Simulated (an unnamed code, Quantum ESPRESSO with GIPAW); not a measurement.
# From local structure to NMR parameters in Al4MgZnS8

The structure was built from a prototype and need not be the compound's stable phase.

The model is Al4MgZnS8, made from Al2ZnS4: 1 of 2 Zn replaced by Mg at random, relaxed by DFT.

| atom | surroundings | further | mean bond (Å) |
| --- | --- | --- | --- |
| Al1 (×3) | Al[6] | nearest cations 6 Al, 3 Mg, 3 Zn | 2.439 |
| Al4 | Al[6] | nearest cations 6 Al, 3 Mg, 3 Zn | 2.438 |
| Mg5 | Mg[4] | nearest cations 12 Al, 4 Zn | 2.416 |
| Zn6 | Zn[4] | nearest cations 12 Al, 4 Mg | 2.385 |

**Question.** What NMR parameters does DFT with PBE give for these sites (GIPAW shieldings, PAW field gradients)?

σ_iso holds no macroscopic shape term. C_Q is for 67Zn, 27Al and 25Mg.

| atom | σ_iso (ppm) | C_Q (MHz) | η_Q |
| --- | --- | --- | --- |
| Al1 (×3) | 562.4 | -1.23 | 0.16 |
| Al4 | 566.8 | -1.23 | 0.18 |
| Mg5 | 503.6 | 0.13 | 0.82 |
| Zn6 | 1431 | 0.21 | 0.81 |

The arrangement drawn keeps symmetry (space group F-43m), so this is one ordered variant and shows little of real disorder. The run imposed no symmetry, so it holds only roughly: small differences between like sites, and small couplings on sites of high symmetry, are numerical noise. The k mesh (2×2×2, shifted) is coarse and was not converged for this cell.

Simulated data, not a measurement (program: the unnamed code and Quantum ESPRESSO with GIPAW).

Wall times in the study that this comes from, which may hold more runs than are used here (PBE, MgAl4ZnS8, 14 atoms), on shared hosts:

| program | run | k-mesh | cutoff | hardware | wall time |
| --- | --- | --- | --- | --- | --- |
| unnamed code | cell relaxation | 2×2×2 | 420 eV | 4 threads of Arm Neoverse V2 | 7.8 s |
| unnamed code | SCF and fields at the nuclei | 3×3×3 | 420 eV | 2 threads of Intel Xeon at 2.30GHz | 10 s |

Each time is that of one step. Some steps read the files of earlier runs, which need not all be listed here.

[Hosts, paths, dates, database ids (printed as entryN), source tags and the programs' standing remarks are cut or masked in the printed files.]

[Where a shifted k mesh is named, it is that of the shielding runs; field gradients and relaxations by the unnamed code can have run on the unshifted mesh.]

[This study's Quantum ESPRESSO runs used a patched development version (8.0dev).]
